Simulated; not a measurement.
## CaSi2 (P-3m1): phonon-mediated transition temperature

Wanted: λ, ω_log and Tc of CaSi2 (P-3m1). The cell shown first is a relaxed one, from steps not shown here.

Program: an electronic-structure code. Level of theory: DFT PBEsol, scalar-relativistic, plane waves, PAW. Results are calculated unless marked as measured.

## (1) The cell after earlier relaxation steps

Symmetry: P-3m1, No. 164, trigonal system. The conventional cell has a = 3.876 Å, b = 3.876 Å, c = 4.793 Å, α = 90.00°, β = 90.00°, γ = 120.00°. Ca has 12 Si at 2.99 to 3.59 Å nearest. Si has 3 Si at 2.38 Å and 6 Ca at 2.99 to 3.59 Å nearest. Farther neighbours are not listed.

Structure file:

```cif
data_structure
_symmetry_space_group_name_H-M 'P-3m1'
_symmetry_Int_Tables_number 164
_cell_length_a 3.8760
_cell_length_b 3.8760
_cell_length_c 4.7926
_cell_angle_alpha 90.000
_cell_angle_beta 90.000
_cell_angle_gamma 120.000
_cell_volume 62.35
loop_
_atom_site_label
_atom_site_type_symbol
_atom_site_symmetry_multiplicity
_atom_site_Wyckoff_symbol
_atom_site_fract_x
_atom_site_fract_y
_atom_site_fract_z
_atom_site_occupancy
Ca1 Ca 1 a 0.00000 0.00000 0.00000 1
Si1 Si 2 d 0.33333 0.66667 0.41496 1
```

## (2) Resistivity: q 3×3×2, k 6×6×4, scattering 12×12×8

The run that gives the couplings also evaluates McMillan's and Allen and Dynes's formulas and, where asked, the Eliashberg equations, over a range of μ*.

Input file input.yaml:

```yaml
crystal:
  lattice:
    - [3.8759938627, 0.0, 0.0]
    - [-1.9379969313, 3.35670915, 0.0]
    - [0.0, 0.0, 4.7926089895]
  atoms:
    - { symbol: Ca, position: [0.0, 0.0, 0.0] }
    - { symbol: Si, position: [0.3333333333, 0.6666666667, 0.4149587504] }
    - { symbol: Si, position: [0.6666666667, 0.3333333333, 0.5850412496] }
kpoints:
  mp_grid: { grid: [6, 6, 4] }
hamiltonian:
  xc: pbesol
scf:
  occupations: { method: methfessel_paxton, width: 0.2 }
output:
  eigenvalues: true
phonons:
  method: dfpt
  qmesh: [3, 3, 2]
  temperatures: { t_max: 1000, t_step: 50 }
  qpath:
    path:
      - [[0.0, 0.0, 0.0], [0.5, 0.0, 0.0], [0.33333333, 0.33333333, 0.0], [0.0, 0.0, 0.0], [0.0, 0.0, 0.5], [0.5, 0.0, 0.5], [0.33333333, 0.33333333, 0.5], [0.0, 0.0, 0.5]]
      - [[0.5, 0.0, 0.5], [0.5, 0.0, 0.0]]
      - [[0.33333333, 0.33333333, 0.5], [0.33333333, 0.33333333, 0.0]]
    npoints: 10
  electrical_resistivity:
    mesh: [12, 12, 8]
    temperatures: [20.0, 50.0, 77.0, 100.0, 150.0, 200.0, 300.0, 400.0, 600.0, 800.0]
  superconductivity: { mesh: [12, 12, 8] }
```

Launch:

```
$ dft run input.yaml --threads 4 --pin off --max-ram 10240MiB --backend cpu --events-out ev --progress --plain --runs-dir out
```

Numbers of over 12 decimals in the logs are rounded to 6 here.

The program printed:

```text
Warning: phonons: the dynamical matrix that this run interpolates holds no multipole term above the dipole-dipole one, and a site of this crystal is no centre of inversion, so its interpolated transverse optical and acoustic branches and sound speeds can stay off near Gamma, and the density of states and the thermodynamics with them. What a run solves at a wave vector of phonons.qpoints, Gamma apart, where the deck admits one, is free of this, and under fd what a larger phonons.supercell samples
Engine: dft, aarch64-unknown-linux-gnu
Pseudopotentials: kind: paw
Pseudopotential: Ca, paw, valence charge 10, recommended cutoff 420 eV (normal), Ca.paw
Pseudopotential: Si, paw, valence charge 4, recommended cutoff 420 eV (normal), Si.paw
Functional definition: PBEsol
  exchange = pbesol_x
  correlation = pbesol_c
Crystal: 3 atoms, lattice volume = 62.355 Å³
Basis set: ecut = 420 eV, 1241 PW (Γ), exchange–correlation on 54×54×72 points (8 copies of the dense FFT grid, shifted against one another)
Bands: 13, of which v1, the nominal top of the filled ones, is band 9 counted from 1 (8 counted from 0)
Symmetry: 12 space group operations
k-points: 24 of 144
Non-local potential: Ca, projectors of the file, l = 0: 3, l = 1: 2, l = 2: 2
Non-local potential: Si, projectors of the file, l = 0: 2, l = 1: 2, l = 2: 2
PAW form: soft (Blöchl's): semilocal exchange-correlation on the pseudo side does not see the compensation charge
PAW frozen core: Ca, regenerated for the run's functional, and the local potential with it (the file was generated under x = pbe(κ = 0.804, μ = 0.219515), c = pbe(β = 0.066725))
PAW frozen core: Si, regenerated for the run's functional, and the local potential with it (the file was generated under x = pbe(κ = 0.804, μ = 0.219515), c = pbe(β = 0.066725))
PAW one-centre angular grid: Ca, 110 points (default); XC on 64 Gauss nodes
PAW one-centre angular grid: Si, 110 points (default); XC on 64 Gauss nodes
Initial density: superposition of atomic densities (neutral atoms: chi_scale 0, normalization atom), corrected by the library's trained network
Initial wavefunctions: pseudopotential atomic-orbital guess
Functional: x = pbesol(κ = 0.804, μ = 0.123457), c = pbesol(β = 0.046)
SCF iter   1: F=—  HF=-3037.943942 eV  |F-HF|=—  |Δ(HF+E_count)|=         —  Δρ=4.66e-3  dr2=1.62e-2  ethr=1.77e-3  ⟨swp⟩=6.3  Hψ=2063  notcnv=0
preconditioner: auto → none  [metal: Δε(μ)=0.128 eV  Ē_g=7.002 eV  σ=0.200 eV  W_gap=0.48  n_scr=8 (ndim 8)  ℏωp=14.9 eV  f_vac=0.000  D(μ)=1.28/eV (n_scr^D=8)  sad-step TF]
SCF iter   2: F=—  HF=-3037.941201 eV  |F-HF|=—  |Δ(HF+E_count)|=   2.74e-3  S|Δr|=    0.00e0  Δρ=2.82e-3  dr2=6.67e-3  ethr=9.02e-5  ⟨swp⟩=1.0  Hψ=505  notcnv=0
SCF iter   3: F=—  HF=-3037.939894 eV  |F-HF|=—  |Δ(HF+E_count)|=   1.31e-3  S|Δr|=    0.00e0  Δρ=7.10e-4  dr2=9.35e-4  ethr=3.70e-5  ⟨swp⟩=2.0  Hψ=432  notcnv=0
SCF iter   4: F=—  HF=-3037.939578 eV  |F-HF|=—  |Δ(HF+E_count)|=   3.16e-4  S|Δr|=    0.00e0  Δρ=1.64e-4  dr2=1.58e-5  ethr=5.19e-6  ⟨swp⟩=2.3  Hψ=432  notcnv=0
SCF iter   5: F=—  HF=-3037.939577 eV  |F-HF|=—  |Δ(HF+E_count)|=   1.37e-6  S|Δr|=    0.00e0  Δρ=4.83e-5  dr2=2.50e-6  ethr=8.80e-8  ⟨swp⟩=3.0  Hψ=543  notcnv=0
SCF iter   6: F=—  HF=-3037.939576 eV  |F-HF|=—  |Δ(HF+E_count)|=   6.93e-7  S|Δr|=    0.00e0  Δρ=1.76e-5  dr2=6.41e-7  ethr=1.39e-8  ⟨swp⟩=2.7  Hψ=465  notcnv=0
SCF iter   7: F=—  HF=-3037.939577 eV  |F-HF|=—  |Δ(HF+E_count)|=   5.26e-7  S|Δr|=    0.00e0  Δρ=1.68e-6  dr2=2.51e-9  ethr=3.56e-9  ⟨swp⟩=2.0  Hψ=402  notcnv=0
SCF iter   8: F=—  HF=-3037.939577 eV  |F-HF|=—  |Δ(HF+E_count)|=  4.59e-11  S|Δr|=    0.00e0  Δρ=2.20e-7  dr2=1.68e-11  ethr=1.40e-11  ⟨swp⟩=2.1  Hψ=492  notcnv=0
SCF iter   9: F=-3037.939577 eV  HF=-3037.939577 eV  |F-HF|=9.09e-13  |Δ(HF+E_count)|=  2.73e-12  S|Δr|=    0.00e0  Δρ=2.13e-8  dr2=2.13e-13  ethr=1.00e-12  ⟨swp⟩=5.2  Hψ=1221  notcnv=0
SCF 1 converged in 9 iterations: F = -3037.939577 eV  dr2 = 2.13e-13
  greatest PAW one-centre occupation: 0.995 electrons in one spin orbital (limit 2), on the Ca atom at site 0 (counted from 0), in its partial waves of l = 0
Initial density: read from a saved state, or passed on in memory by an earlier SCF of this step, an earlier step, the calling program or the single point that the run made first
iter 1 solved again at ethr=1.59e-7 eV; its pass at ethr=3.10e-3 eV (dr2=2.86e-5 eV) is discarded
[...]
eigensolver tolerance schedule: the retry pair's looser diagonalisation over-reported the residual by 687229.22 of it (diagonalisation noise at an unbounded share of the residual, at the tolerance the schedule requests for it); recorded, not acted on — ethr = c·dr2/N_el stays at c = 1.0e-1
preconditioner: auto → none  [insulator: Δε(μ)=0.137 eV  Ē_g=7.029 eV  σ=0.200 eV  W_gap=0.52  n_scr=8 (ndim 8)  ℏωp=14.9 eV  f_vac=0.000  D(μ)=1.27/eV (n_scr^D=8)  ε∞_Penn≈5.5]
[...]
SCF iter   3: F=-3037.939577 eV  HF=-3037.939577 eV  |F-HF|=4.55e-12  |Δ(HF+E_count)|=  8.64e-12  S|Δr|=    0.00e0  Δρ=1.21e-7  dr2=6.45e-12  ethr=1.00e-12  ⟨swp⟩=1.3  Hψ=841  notcnv=0
SCF 2 converged in 3 iterations: F = -3037.939577 eV  dr2 = 6.45e-12
phonons: the bands overlap, so this run is a metal and interpolates without the dipole-dipole term. If the crystal is really an insulator or semiconductor, its LO-TO splitting is missing
NSCF: frozen V_eff on 24 k-points
WARN: eigensolver did not converge in 2 slots of this pass, the one above among them; of largest residual over every band (k=3): 1 band(s) unlocked (lowest unlocked band 12, counted from 0; max residual 9.88e-4 eV among the unlocked bands, 9.88e-4 eV over every band); of lowest unlocked band (k=3): band 12
NSCF: frozen V_eff on 47 k-points
DFPT response loops at q = (0, 0, 0) (fractional): preconditioner auto → Kerker (q_TF=auto, 2.218 Å⁻¹) (partly filled bands, converged f_vac=0.000); β = 1.00, the filter's whole step (`scf.mixing.beta` (0.50) is not read by the response loops under this deck's `scf.mixing.preconditioner`; to damp them name `kerker` or `kerker_dos`, under which they read `scf.mixing.beta`, and type it under 1.00, their step now; both keys bind the ground state too); Broyden in place of MSR1
NSCF: frozen V_eff on 94 k-points
DFPT response loops at q = (0, 0, -0.5) (fractional): mixed as the last ones told, above
NSCF: frozen V_eff on 168 k-points
DFPT response loops at q = (0, 0.333333, 0) (fractional): mixed as the last ones told, above
NSCF: frozen V_eff on 168 k-points
DFPT response loops at q = (0, 0.333333, -0.5) (fractional): mixed as the last ones told, above
NSCF: frozen V_eff on 156 k-points
[...]
q = [0.3333, 0.3333, 0.0000] (star 2, 4 solved perturbations in 224 linear systems a pass and spin channel, the states on 78 of 144 k-point pairs; hermiticity 4.51e-8, symmetrization 1.66e-9): 97.41 111.62 111.62 228.22 228.22 240.32 350.32 350.32 407.39
  q = [0.3333, 0.3333, -0.5000] (star 2, 4 solved perturbations in 224 linear systems a pass and spin channel, the states on 78 of 144 k-point pairs; hermiticity 4.94e-8, symmetrization 9.23e-10): 147.43 158.45 158.45 192.21 192.21 206.10 358.47 358.47 423.93
  sum rule: each row above includes the acoustic sum rule's correction from the zone centre's row sums; it moved no ω² by more than (0.32 cm⁻¹)²
  mesh force constants: q→R imaginary residual 0.00e0; ASR residual 1.083e-5 → 0.000e0 eV/Å²; symmetrization residual 3.553e-15 eV/Å²
  interpolated dispersion: 93 rows × 9 modes
  density of states and harmonic sums: on the 18×18×14 q-mesh, interpolated from the force constants of a 3×3×2 supercell (no non-analytic term)
  largest difference from the sums on the solved wave vectors: F 3.78e-2 eV, S 5.21e-5 and C_V 1.43e-5 eV/K
  zero-point energy: 0.129288 eV/cell   skipped modes (ω ≤ 0): 3   left out of the sums: 7.35e-5 of the cell's modes: C_V's classical limit lies that fraction below 3 k_B per atom; for a crystal, a wire or a layer, F and S can be off by more, and a phonons.interpolated_qmesh denser along its periods is the remedy for the sampling
--- Electrical resistivity: potentials and phonons of a 3×3×2 supercell ---
  scattering by harmonic phonons alone, with no dipole-dipole term; scattering by other electrons, impurities, surfaces and spin disorder is left out, and so is spin–orbit coupling
  the resistivity is that of a variational response, whose dependence on the energy is improved iteratively
  at the Fermi level of each mesh (of a tensor a third of its trace):
           mesh   spin    states/(eV spin)  plasma energy (eV)         λ      λ_tr    ħω_log (meV)
        12×12×8                     0.3132              3.6353    0.2307    0.2388          21.358
          6×6×4                     0.3308              2.8774    0.2184    0.2212          23.737
  resistivity on the deck's mesh, µΩ·cm:
     T (K)       trace/3  mesh converged            xx            yy            zz    lowest order   relaxation time
     20.00     2.0684e-2              no     1.9271e-2     1.9271e-2     2.3511e-2       6.5680e-2         2.6749e-2
     50.00     6.6219e-1              no     5.6264e-1     5.6264e-1     8.6129e-1        1.0137e0         6.8025e-1
     77.00      2.0644e0              no      1.7280e0      1.7280e0      2.7371e0        2.6345e0          2.0532e0
    100.00      3.6767e0              no      3.0321e0      3.0321e0      4.9659e0        4.3469e0          3.6219e0
    150.00      7.8076e0              no      6.2851e0      6.2851e0      1.0853e1        8.5275e0          7.6415e0
    200.00      1.2164e1              no      9.6856e0      9.6856e0      1.7121e1        1.2865e1          1.1890e1
    300.00      2.0669e1              no      1.6337e1      1.6337e1      2.9333e1        2.1401e1          2.0202e1
    400.00      2.8841e1              no      2.2741e1      2.2741e1      4.1040e1        2.9709e1          2.8195e1
    600.00      4.4716e1              no      3.5177e1      3.5177e1      6.3794e1        4.6067e1          4.3731e1
    800.00      6.0440e1              no      4.7467e1      4.7467e1      8.6387e1        6.2533e1          5.9128e1
  mean free path at 20 K (of a tensor a third of its trace): 29318 nm by what each carries, 14388 by the Fermi surface alone
  mean free path at 50 K (of a tensor a third of its trace): 657 nm by what each carries, 454 by the Fermi surface alone
  mean free path at 77 K (of a tensor a third of its trace): 188 nm by what each carries, 146 by the Fermi surface alone
  mean free path at 100 K (of a tensor a third of its trace): 101 nm by what each carries, 82.4 by the Fermi surface alone
  mean free path at 150 K (of a tensor a third of its trace): 45.5 nm by what each carries, 39.1 by the Fermi surface alone
  mean free path at 200 K (of a tensor a third of its trace): 28.7 nm by what each carries, 25.2 by the Fermi surface alone
  mean free path at 300 K (of a tensor a third of its trace): 16.7 nm by what each carries, 14.9 by the Fermi surface alone
  mean free path at 400 K (of a tensor a third of its trace): 11.9 nm by what each carries, 10.7 by the Fermi surface alone
  mean free path at 600 K (of a tensor a third of its trace): 7.66 nm by what each carries, 6.88 by the Fermi surface alone
  mean free path at 800 K (of a tensor a third of its trace): 5.66 nm by what each carries, 5.10 by the Fermi surface alone
  the resistivity times a path that all electrons share, by the Fermi surface of the deck's mesh alone (a third of the trace): 3.009e-15 Ω·m²
  not converged in the mesh (λ; λ_tr; the resistivity at 20 K by 48.02 %; the resistivity at 50 K by 43.45 %; the resistivity at 77 K by 64.36 %; the resistivity at 100 K by 76.09 %; the resistivity at 150 K by 91.43 %; the resistivity at 200 K by 98.87 %; the resistivity at 300 K by 104.01 %; the resistivity at 400 K by 104.53 %; the resistivity at 600 K by 101.95 %; the resistivity at 800 K by 98.26 %): between nei [...]
  vibrations of 18 cells: unjudged by the run; compare a larger repeat
  the changes of the potential over all sites missed a rigid shift's by 0.00 % (the site terms' by 0.00 %)
  at the force constants' own smearing the fine mesh and the k-points of their solves give squared frequencies that differ by 16.3 % of the larger at the most, at (0, 0, 0)
--- Superconductivity: potentials and phonons of a 3×3×2 supercell ---
           mesh         λ    ħω_log (meV)  μ* declared at (meV)
        12×12×8    0.2307          21.358               29.138
          6×6×4    0.2184          23.737               30.585
  λ by the species' shares of the modes' patterns: Ca 0.0812, Si 0.1495
  with the Fermi level up to 54.6 meV (the hardest mode) off, states and modes as they are: density of states 0.3057 to 0.3153 /eV of one spin and cell, λ 0.2179 to 0.2382
  transition temperature on the deck's mesh (K), isotropic and anisotropic, restricted to the Fermi surface (FSR) and over the full bandwidth (FBW), and the last with the density of states resolved in a narrower window:
        μ*   McMillan   Allen–Dynes      iso. FSR      iso. FBW    aniso. FSR    aniso. FBW  narrow window
      0.08      0.021         0.021    none_found    none_found    none_found    none_found     none_found
      0.10      0.003         0.003    none_found    none_found    none_found    none_found     none_found
      0.12      0.000         0.000    none_found    none_found    none_found    none_found     none_found
      0.13      0.000         0.000    none_found    none_found    none_found    none_found     none_found
      0.14      0.000         0.000    none_found    none_found    none_found    none_found     none_found
      0.16      0.000         0.000    none_found    none_found    none_found    none_found     none_found
      0.20      0.000         0.000    none_found    none_found    none_found    none_found     none_found
  none_found: no transition down to 0.1 K
  isotope coefficients −∂ln Tc/∂ln M under μ* = 0.13, the force constants as they are, of the isotropic transitions restricted to the Fermi surface and over the full bandwidth: Ca - and -, Si - and -
  not converged in the mesh (λ): between neighbouring meshes, the two finest first, λ moves by 5.36 % and the anisotropic transition temperature over the full bandwidth at μ* = 0.13 by nothing (neither mesh has one); converged means that the two finest part by at most 2.00 % and 5.00 %
  vibrations of 18 cells: unjudged by the run; compare a larger repeat
  the changes of the potential over all sites missed a rigid shift's by 0.00 % (the site terms' by 0.00 %)
  at the force constants' own smearing the fine mesh and the k-points of their solves give squared frequencies that differ by 16.3 % of the larger at the most, at (0, 0, 0)
[key lines of the parts left out:]
SCF converged after 9 iterations
Free energy (F): -3037.939577 eV
Fermi energy:    8.170212 eV
```

The job ended after 6.7 min (4 threads of Arm Neoverse V1, shared host; peak memory 3.4 GiB; 26 min of CPU time).

In the SCF lines HF is the Harris–Foulkes energy and dr2 the Hartree energy of the density residual, in eV; the loop may stop once dr2 is under the threshold and the program's other checks hold. Hψ counts applications of the Hamiltonian.

Numbers from this step:

```
volume per atom                                                                : 20.78 Å³
metallic on mesh                                                               : yes
gap on the k-mesh                                                              : 0 eV
zero point energy                                                              : 0.1293 eV/cell
share of imaginary modes in the plain interpolation between solved wavevectors : 0
highest frequency, solved or plainly interpolated                              : 438.6 cm⁻¹
Debye temperature (second moment)                                              : 480 K
resistivity at 300 K                                                           : 20.67 μΩ cm, mean of the axes
coupling constant λ                                                            : 0.2307
density of states at the Fermi level                                           : 0.3132 states/eV a spin and cell
log mean phonon energy ħω_log                                                  : 21.36 meV
transport coupling constant λ_tr                                               : 0.2424, 0.2424, 0.2315 (xx, yy, zz)
Drude plasma energy                                                            : 3.957, 3.957, 2.887 eV (xx, yy, zz)
resistivity times mean free path                                               : 25.49, 25.49, 39.29 × 10⁻¹⁶ Ω m² (xx, yy, zz)
second-moment phonon energy ħω₂                                                : 29.14 meV
```

An empty cell: under 1 mK by a formula, or no transition down to the floor of the Eliashberg search. Transition temperatures:

| μ* | McMillan Tc (K) | Allen–Dynes Tc (K) |
| --- | --- | --- |
| 0.08 | 0.0211 | 0.0212 |
| 0.1 | 0.00347 | 0.00349 |
| 0.12 | - | - |
| 0.13 | - | - |
| 0.14 | - | - |
| 0.16 | - | - |
| 0.2 | - | - |

(Continued in part 2 of 2.)

[Logs are printed without paths, hosts, clocks, repeated set-up lines and the standing remarks that a program may print on its own settings, such as how far it seeks lower states.]

[Hosts, paths, dates, database ids (printed as entryN), source tags and the programs' standing remarks are cut or masked in the printed files.]
